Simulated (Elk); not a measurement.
# Which kernel shows the exciton? All-electron spectra of CsI (Fm-3m)

Wanted: ε₂ and ε(0) of CsI (Fm-3m) at five levels, with cost.

Method: LDA with a scissors shift, linear response and BSE, all-electron APW+lo, in Elk 11.2.3 (patched build).

**1. The structure**

Symmetry: Fm-3m, No. 225, cubic system. Conventional cell: a = 7.810 Å, b = 7.810 Å, c = 7.810 Å, α = 90.00°, β = 90.00°, γ = 90.00°. Cs has 6 I at 3.91 Å nearest. I has 6 Cs at 3.91 Å nearest. Farther neighbours and most contacts between anions are not listed.

The cell and positions are those that the Materials Project relaxed with its own functionals (PBE, PBE+U or r2SCAN), kept fixed. This is not the form that CsI usually takes at ambient conditions. Spin-orbit coupling is left out unless a step names it.

**2. Ground state**

elk.in

```
tasks
  0

xctype
  3

rgkmax
  8.5

gmaxvr
  18.0

lmaxapw
  10

lmaxo
  8

nxlo
  2

lorbcnd
  .true.

autolinengy
  .true.

tshift
  .false.

ngridk
  4 4 4

swidth
  0.0005

maxscl
  80

sppath
  './'

avec
  -0.0000000000 7.3795340607 7.3795340607
  7.3795340607 0.0000000000 7.3795340607
  7.3795340607 7.3795340607 0.0000000000

atoms
  2
  'Cs.in'
  1
  0.0000000000 0.0000000000 0.0000000000
  'I.in'
  1
  0.5000000000 0.5000000000 0.5000000000
```

Run with:

```console
> OMP_NUM_THREADS=4 elk > log
```

Numbers of over 12 decimals in the logs are rounded to 6 here.

What it wrote:

```text
┌─────────────────────────┐
│ Elk code version 11.2.3 │
└─────────────────────────┘

All units are atomic (Hartree, Bohr, etc.)

┌─────────────────────────────────────────────────┐
│ Ground-state run starting from atomic densities │
└─────────────────────────────────────────────────┘

Lattice vectors :
  -0.000000000       7.379534061       7.379534061
   7.379534061       0.000000000       7.379534061
   7.379534061       7.379534061       0.000000000

Reciprocal lattice vectors :
 -0.4257169393      0.4257169393      0.4257169393
  0.4257169393     -0.4257169393      0.4257169393
  0.4257169393      0.4257169393     -0.4257169393

Unit cell volume      :    803.7422910
Brillouin zone volume :   0.3086190888

Muffin-tin inner radius fraction :   0.1000000000E-01

Nuclei treated as point charges

Species : 1 (Cs)
 parameters loaded from : Cs.in
 name : caesium
 nuclear charge    :   -55.00000000
 electronic charge :    55.00000000
 atomic mass :    242271.8146
 muffin-tin radius :    2.800000000
 number of radial points in muffin-tin :    697
 inner part over the whole radius :   0.9860525787E-02
 number on inner part of muffin-tin    :    498
 approximate nuclear radius :   0.9115647269E-04
 number of mesh points to nuclear radius :    252
 atomic positions (lattice), magnetic fields (Cartesian) :
  1 :   0.00000000  0.00000000  0.00000000    0.00000000  0.00000000  0.00000000

Species : 2 (I)
 parameters loaded from : I.in
 name : iodine
 nuclear charge    :   -53.00000000
 electronic charge :    53.00000000
 atomic mass :    231332.6972
 muffin-tin radius :    2.600000000
 number of radial points in muffin-tin :    597
 inner part over the whole radius :   0.9964907323E-02
 number on inner part of muffin-tin    :    426
 approximate nuclear radius :   0.9002358621E-04
 number of mesh points to nuclear radius :    216
 atomic positions (lattice), magnetic fields (Cartesian) :
  1 :   0.50000000  0.50000000  0.50000000    0.00000000  0.00000000  0.00000000

Total number of atoms per unit cell :    2
Total muffin-tin volume :    165.5744992
 ratio of muffin-tin to unit cell volume :   0.2060044632

Spin treatment :
 spin-unpolarised

Number of Bravais lattice symmetries :   48
Number of crystal symmetries         :   48
Crystal has inversion symmetry
Real symmetric eigensolver will be used

k-point grid :      4     4     4
k-point offset :    0.000000000       0.000000000       0.000000000
k-point set is reduced with full crystal symmetry group
Total number of k-points :        8

Muffin-tin radius times maximum |G+k| :    8.500000000
 using average radius
Maximum |G+k| for APW functions       :    3.148148148
Maximum (1/2)|G+k|²                   :    4.955418381
Maximum |G| for potential and density :    18.00000000
Constant for pseudocharge density :   13
 order of it for each species :   20  20
[...]
sum of occupied eigenvalues :     -9129.3871204856
 electron kinetic            :      15823.589366823
 core electron kinetic       :      15393.219798453
 Coulomb                     :     -30359.199818324
 Coulomb potential           :     -24461.553227162
 nuclear-nuclear             :     -1121.3861128212
 electron-nuclear            :     -34026.091975252
 Hartree                     :      4788.2782697494
 Madelung                    :     -18128.423204742
 xc potential                :     -491.42326014661
 exchange                    :     -352.03771507510
 correlation                 :     -10.407254990650
 electron entropic           :    -0.11083621083988E-11
 total energy                :     -14898.055421566

Difference between fixed linearisation and Fermi energies (dlefe) :  -0.1576107036

Density of states at Fermi energy :   0.2000127108E-06
 (states/Hartree/unit cell)

Estimated indirect band gap :   0.1479895212
 from k-point 1 to k-point 1
Estimated direct band gap   :   0.1479895212
 at k-point 1

Charges :
 core                        :    72.00000000
 valence                     :    36.00000000
 interstitial                :    3.932285107
 muffin-tins (core leakage)
  species : 1 (Cs)
   atom 1                    :    52.95368753     (  0.8931695696E-05)
  species : 2 (I)
   atom 1                    :    51.11402736     (  0.2005318774E-03)
 total in muffin-tins        :    104.0677149
 total calculated charge     :    107.9997823
 total charge                :    108.0000000
 error                       :   0.2177220635E-03

[... loops left out ...]

┌──────────────────┐
│ Loop number : 15 │
└──────────────────┘

Energies :
 Fermi                       :     0.12744751158460E-01
 sum of occupied eigenvalues :     -9119.4787042310
 electron kinetic            :      15824.213723810
 core electron kinetic       :      15393.781113434
 Coulomb                     :     -30359.399689294
 Coulomb potential           :     -24462.984915449
 nuclear-nuclear             :     -1121.3861128212
 electron-nuclear            :     -34025.094803421
 Hartree                     :      4787.0812269483
 Madelung                    :     -18127.907231570
 xc potential                :     -480.70751259282
 exchange                    :     -352.00641665820
 correlation                 :     -10.404703135963
 electron entropic           :    -0.10913106038483E-11
 total energy                :     -14897.597085278

Difference between fixed linearisation and Fermi energies (dlefe) :  -0.1741281534

Density of states at Fermi energy :   0.2000232684E-06
 (states/Hartree/unit cell)

Estimated indirect band gap :   0.1300178166
 from k-point 1 to k-point 1
Estimated direct band gap   :   0.1300178166
 at k-point 1

Charges :
 core                        :    72.00000000
 valence                     :    36.00000000
 interstitial                :    4.043519861
 muffin-tins (core leakage)
  species : 1 (Cs)
   atom 1                    :    52.99794041     (  0.8729761660E-05)
  species : 2 (I)
   atom 1                    :    50.95853973     (  0.1979916181E-03)
 total in muffin-tins        :    103.9564801
 total calculated charge     :    107.9997851
 total charge                :    108.0000000
 error                       :   0.2149441962E-03

┌──────────────────────────────┐
│ Self-consistent loop stopped │
└──────────────────────────────┘

Warning : core states of species 2 leak from the muffin-tin :   0.1979916181E-03

Wrote STATE.OUT
```

Wall time 12 s (4 threads of Arm Neoverse V1, shared host); peak memory 0.29 GiB; 28 s of CPU time.

Gap 3.54 eV, least direct gap 3.54 eV on this mesh.

**3. TB09 potential**

The TB09 potential is fitted to give wider gaps than a GGA at the cost of a density functional; the difference of the two least direct gaps sets the scissors shift.

elk.in, as its differences from that of step 2:

```diff
@@ -4,3 +4,3 @@
 xctype
-  3
+  100 208 12
 
@@ -18,9 +18,3 @@
 
-nxlo
-  2
-
 lorbcnd
-  .true.
-
-autolinengy
   .true.
@@ -37,3 +31,12 @@
 maxscl
-  80
+  35
+
+mixtype
+  3
+
+epspot
+  1.e-5
+
+epsengy
+  1.0
```

Run with:

```console
> OMP_NUM_THREADS=4 elk > log
```

What it wrote:

```text
┌─────────────────────────┐
│ Elk code version 11.2.3 │
└─────────────────────────┘

All units are atomic (Hartree, Bohr, etc.)

┌─────────────────────────────────────────────────┐
│ Ground-state run starting from atomic densities │
└─────────────────────────────────────────────────┘

Lattice vectors :
  -0.000000000       7.379534061       7.379534061
   7.379534061       0.000000000       7.379534061
   7.379534061       7.379534061       0.000000000

Reciprocal lattice vectors :
 -0.4257169393      0.4257169393      0.4257169393
[...]
muffin-tins (core leakage)
  species : 1 (Cs)
   atom 1                    :    53.10133873     (  0.1126623400E-04)
  species : 2 (I)
   atom 1                    :    51.08415779     (  0.1920866504E-03)
 total in muffin-tins        :    104.1854965
 total calculated charge     :    107.9997878
 total charge                :    108.0000000
 error                       :   0.2121675632E-03

Tran-Blaha '09 constant c :    1.296141024

┌──────────────────────────────┐
│ Self-consistent loop stopped │
└──────────────────────────────┘

Warning : core states of species 2 leak from the muffin-tin :   0.1920866504E-03

Wrote STATE.OUT
[key lines of the parts left out:]
total energy                :     -14534.655362091
```

The job ended after 61 s (4 threads; peak memory 0.38 GiB).

Gap 5.81 eV, least direct gap 5.81 eV on this mesh. The potential's own target was not met, but the gap had settled. The shift taken is 2.268 eV.

**4. Shifted mesh for spectra**

Spectra converge faster on a mesh shifted off the symmetry points, so the states are solved again there.

elk.in, as its differences from that of step 3:

```diff
@@ -4,3 +4,3 @@
 xctype
-  100 208 12
+  3
 
@@ -18,3 +18,9 @@
 
+nxlo
+  2
+
 lorbcnd
+  .true.
+
+autolinengy
   .true.
@@ -25,3 +31,3 @@
 ngridk
-  4 4 4
+  2 2 2
 
@@ -31,12 +37,9 @@
 maxscl
-  35
+  80
 
-mixtype
-  3
+vkloff
+  0.05 0.15 0.25
 
-epspot
-  1.e-5
-
-epsengy
-  1.0
+nempty
+  10
```

Run with:

```console
> OMP_NUM_THREADS=4 elk > log
```

What it wrote:

```text
┌─────────────────────────┐
│ Elk code version 11.2.3 │
└─────────────────────────┘

All units are atomic (Hartree, Bohr, etc.)

┌─────────────────────────────────────────────────┐
│ Ground-state run starting from atomic densities │
└─────────────────────────────────────────────────┘

Lattice vectors :
  -0.000000000       7.379534061       7.379534061
   7.379534061       0.000000000       7.379534061
   7.379534061       7.379534061       0.000000000

Reciprocal lattice vectors :
 -0.4257169393      0.4257169393      0.4257169393
[...]
interstitial                :    4.038846329
 muffin-tins (core leakage)
  species : 1 (Cs)
   atom 1                    :    52.99767215     (  0.8728448059E-05)
  species : 2 (I)
   atom 1                    :    50.96348152     (  0.1980893544E-03)
 total in muffin-tins        :    103.9611537
 total calculated charge     :    107.9997867
 total charge                :    108.0000000
 error                       :   0.2132975442E-03

┌──────────────────────────────┐
│ Self-consistent loop stopped │
└──────────────────────────────┘

Warning : core states of species 2 leak from the muffin-tin :   0.1980893544E-03

Wrote STATE.OUT
[key lines of the parts left out:]
total energy                :     -14897.596138955
```

Run time: 12 s. Hardware: 4 threads; peak memory 0.29 GiB.

Gap 3.79 eV, least direct gap 3.79 eV on this mesh.

**5. Independent particles**

The simplest spectrum: a sum over transitions, no local fields.

elk.in, as its differences from that of step 4:

```diff
@@ -1,3 +1,4 @@
 tasks
-  0
+  120
+  121
 
@@ -33,8 +34,2 @@
 
-swidth
-  0.0005
-
-maxscl
-  80
-
 vkloff
@@ -44,2 +39,20 @@
   10
+
+swidth
+  0.00551
+
+scissor
+  0.08334
+
+gmaxrf
+  2.5
+
+wplot
+  296 100 0
+  0.0 0.5441
+
+optcomp
+  1 1
+  2 2
+  3 3
```

Run with:

```console
> OMP_NUM_THREADS=4 elk > log
```

What it wrote:

```text
┌─────────────────────────────────┐
│ Elk code version 11.2.3 started │
└─────────────────────────────────┘

┌────────────────────┐
│ Current task : 120 │
└────────────────────┘

Info(genpmat): 1 of 8 k-points
Info(genpmat): 2 of 8 k-points
[... further progress lines ...]

Info(writepmat):
 momentum matrix elements written to file PMAT.OUT

┌────────────────────┐
│ Current task : 121 │
└────────────────────┘
Info(dielectric): 1 of 8 k-points
Info(dielectric): 2 of 8 k-points
[... further progress lines ...]

Info(dielectric):
 dielectric tensor written to EPSILON_ij.OUT
 optical conductivity written to SIGMA_ij.OUT
 for components
  i = 1, j = 1
  i = 2, j = 2
  i = 3, j = 3

┌──────────────────┐
│ Elk code stopped │
└──────────────────┘
```

It took 1.5 s on 4 threads; peak memory 0.22 GiB.

ε(0) = 2.75, tallest peak 6.97 at 8.10 eV.

**6. RPA with local fields**

Local fields come in through the Hartree kernel.

elk.in, as its differences from that of step 5:

```diff
@@ -1,4 +1,3 @@
 tasks
-  120
-  121
+  320
 
@@ -47,3 +46,3 @@
 gmaxrf
-  2.5
+  1.5
 
@@ -57,2 +56,5 @@
   3 3
+
+fxctype
+  1
```

Run with:

```console
> OMP_NUM_THREADS=4 elk > log
```

What it wrote:

```text
┌─────────────────────────────────┐
│ Elk code version 11.2.3 started │
└─────────────────────────────────┘

┌────────────────────┐
│ Current task : 320 │
└────────────────────┘
Info(tddftlr): 1 of 8 k-points
Info(tddftlr): 2 of 8 k-points
[... further progress lines ...]

Info(tddftlr):
 Dielectric tensor written to EPSILON_TDDFT_ij.OUT
 Inverse written to EPSINV_TDDFT_ij.OUT
 Macroscopic part written to EPSM_TDDFT_ij.OUT
 for components
  i = 1, j = 1
  i = 2, j = 2
  i = 3, j = 3

 Faraday angle parameters Δδ and Δβ written to FARADAY.OUT
 MOKE Kerr angle written to KERR_TDDFT.OUT
 Magnetic linear dichroism (MLD) spectrum written to MLD.OUT

 Note that the q-vector is zero and therefore the head of the
 tensor is a 3 × 3 matrix and the wings are 3 × ngrf matrices

┌──────────────────┐
│ Elk code stopped │
└──────────────────┘
```

It took 4 s on 4 threads; peak memory 0.32 GiB; 14 s of CPU time.

ε(0) = 2.37, tallest peak 5.32 at 8.25 eV.

**7. Bootstrap kernel**

The bootstrap kernel is long-ranged and tied to the screening, and can bind an exciton.

elk.in, as its differences from that of step 6:

```diff
@@ -58,3 +58,3 @@
 fxctype
-  1
+  210
```

Run with:

```console
> OMP_NUM_THREADS=4 elk > log
```

What it wrote:

```text
┌─────────────────────────────────┐
│ Elk code version 11.2.3 started │
└─────────────────────────────────┘

┌────────────────────┐
│ Current task : 320 │
└────────────────────┘
Info(tddftlr): 1 of 8 k-points
Info(tddftlr): 2 of 8 k-points
[... further progress lines ...]
Info(tddftlr): done 10 bootstrap iterations
 head of matrix v⁻¹⸍² f_xc v⁻¹⸍² :   0.2515831971
  multiplied by -4π gives α :   -3.161487695

Info(tddftlr):
 Dielectric tensor written to EPSILON_TDDFT_ij.OUT
 Inverse written to EPSINV_TDDFT_ij.OUT
 Macroscopic part written to EPSM_TDDFT_ij.OUT
 for components
  i = 1, j = 1
  i = 2, j = 2
  i = 3, j = 3

 Faraday angle parameters Δδ and Δβ written to FARADAY.OUT
 MOKE Kerr angle written to KERR_TDDFT.OUT
 Magnetic linear dichroism (MLD) spectrum written to MLD.OUT

 Note that the q-vector is zero and therefore the head of the
 tensor is a 3 × 3 matrix and the wings are 3 × ngrf matrices

┌──────────────────┐
│ Elk code stopped │
└──────────────────┘
```

Run time: 6.1 s. Hardware: 4 threads; peak memory 0.32 GiB.

ε(0) = 2.76, tallest peak 6.99 at 7.90 eV.

**8. Adiabatic LDA kernel**

A local kernel lacks the 1/q² term that binds excitons in a solid.

elk.in, as its differences from that of step 7:

```diff
@@ -58,3 +58,3 @@
 fxctype
-  210
+  3
```

Run with:

```console
> OMP_NUM_THREADS=4 elk > log
```

What it wrote:

```text
┌─────────────────────────────────┐
│ Elk code version 11.2.3 started │
└─────────────────────────────────┘

┌────────────────────┐
│ Current task : 320 │
└────────────────────┘
Info(tddftlr): 1 of 8 k-points
Info(tddftlr): 2 of 8 k-points
[... further progress lines ...]

Info(tddftlr):
 Dielectric tensor written to EPSILON_TDDFT_ij.OUT
 Inverse written to EPSINV_TDDFT_ij.OUT
 Macroscopic part written to EPSM_TDDFT_ij.OUT
 for components
  i = 1, j = 1
  i = 2, j = 2
  i = 3, j = 3

 Faraday angle parameters Δδ and Δβ written to FARADAY.OUT
 MOKE Kerr angle written to KERR_TDDFT.OUT
 Magnetic linear dichroism (MLD) spectrum written to MLD.OUT

 Note that the q-vector is zero and therefore the head of the
 tensor is a 3 × 3 matrix and the wings are 3 × ngrf matrices

┌──────────────────┐
│ Elk code stopped │
└──────────────────┘
```

Elapsed: 10 s, on 4 threads; peak memory 0.32 GiB; 20 s of CPU time.

ε(0) = 2.50, tallest peak 5.18 at 8.05 eV.

**9. Inverse dielectric matrix**

The static inverse dielectric matrix screens the electron-hole attraction in the next steps.

elk.in, as its differences from that of step 8:

```diff
@@ -1,3 +1,3 @@
 tasks
-  320
+  180
 
@@ -46,3 +46,3 @@
 gmaxrf
-  1.5
+  2.5
 
@@ -56,5 +56,2 @@
   3 3
-
-fxctype
-  3
```

Run with:

```console
> OMP_NUM_THREADS=4 elk > log
```

What it wrote:

```text
┌─────────────────────────────────┐
│ Elk code version 11.2.3 started │
└─────────────────────────────────┘

┌────────────────────┐
│ Current task : 180 │
└────────────────────┘

Info(epsinv): 1 of 3 q-points
Info(epsinv): 2 of 3 q-points
Info(epsinv): 3 of 3 q-points

Info(writeepsinv):
 inverse RPA dielectric function, ϵ⁻¹(G,G',q,w), written to EPSINV.OUT

┌──────────────────┐
│ Elk code stopped │
└──────────────────┘
```

Run time: 14 s. Hardware: 4 threads; peak memory 0.25 GiB.

**10. BSE**

Light makes an electron and a hole together. The Bethe-Salpeter equation adds their screened attraction and their exchange, in a window of bands around the gap.

elk.in, as its differences from that of step 9:

```diff
@@ -1,3 +1,5 @@
 tasks
-  180
+  185
+  186
+  187
 
@@ -57,2 +59,8 @@
 
+nvbse
+  3
+
+ncbse
+  3
+
 sppath
```

Run with:

```console
> OMP_NUM_THREADS=4 elk > log
```

What it wrote:

```text
┌─────────────────────────────────┐
│ Elk code version 11.2.3 started │
└─────────────────────────────────┘

┌────────────────────┐
│ Current task : 185 │
└────────────────────┘

Info(writehmlbse): setting up BSE Hamiltonian matrix
Info(hmlxbse): 1 of 8 k-points
Info(hmlxbse): 2 of 8 k-points
[... further progress lines ...]

Info(writehmlbse): BSE Hamiltonian matrix written to HMLBSE.OUT

┌────────────────────┐
│ Current task : 186 │
└────────────────────┘
Info(writeevbse): diagonalising the BSE Hamiltonian matrix

Info(writeevbse):
 BSE eigenvectors and eigenvalues written to EVBSE.OUT
 BSE eigenvalues written to EIGVAL_BSE.OUT

┌────────────────────┐
│ Current task : 187 │
└────────────────────┘

Info(dielectric_bse):
 dielectric tensor written to EPSILON_BSE_ij.OUT
 for components
  i = 1, j = 1
  i = 2, j = 2
  i = 3, j = 3

┌──────────────────┐
│ Elk code stopped │
└──────────────────┘
```

Run time: 3.6 s. Hardware: 4 threads; peak memory 0.26 GiB.

ε(0) = 2.07, tallest peak 5.56 at 4.50 eV; lowest state 4.468 eV.

The ε₂, BSE has structure finer than the step of the table below, so its rows give means over 0.5 eV, whole bins alone (the curve runs from 0 to 14.8 eV). Peaks (eV: height): 4.50: 5.56, 5.35: 3.35, 6.30: 3.92, 7.80: 1.85.

Broadening 0.15 eV; scissors 2.27 eV from TB09; shifted mesh; transition window only; mean of xx, yy and zz. Limits: finite bands, cutoff and mesh; coarse k mesh; exciton not shown settled in the k mesh. Table of ε₂, BSE by photon energy; means over each step:

```
photon energy (eV)  ε₂, BSE
               0.5  0.00574
               1.0   0.0122
               1.5   0.0204
               2.0   0.0321
               2.5   0.0511
               3.0   0.0880
               3.5    0.185
               4.0    0.710
               4.5     3.87
               5.0     1.88
               5.5     2.13
               6.0     1.69
               6.5     2.97
               7.0     2.00
               7.5     1.03
               8.0     1.24
               8.5    0.343
               9.0   0.0965
               9.5   0.0526
              10.0   0.0348
              10.5   0.0252
              11.0   0.0192
              11.5   0.0151
              12.0   0.0122
              12.5   0.0101
              13.0  0.00845
              13.5  0.00718
              14.0  0.00616
              14.5  0.00534
```

(Part 1 of 2 ends here.)

[Paths, hosts, dates, memory and timing lines, banners, echoed tables and standing remarks are left out of the program output.]

[Logs are printed without paths, hosts, clocks, repeated set-up lines and the standing remarks that a program may print on its own settings, such as how far it seeks lower states.]

[Runs of the session that timed out or met a known fault of the program may be left out.]

[Hosts, paths, dates, database ids (printed as entryN), source tags and the programs' standing remarks are cut or masked in the printed files.]
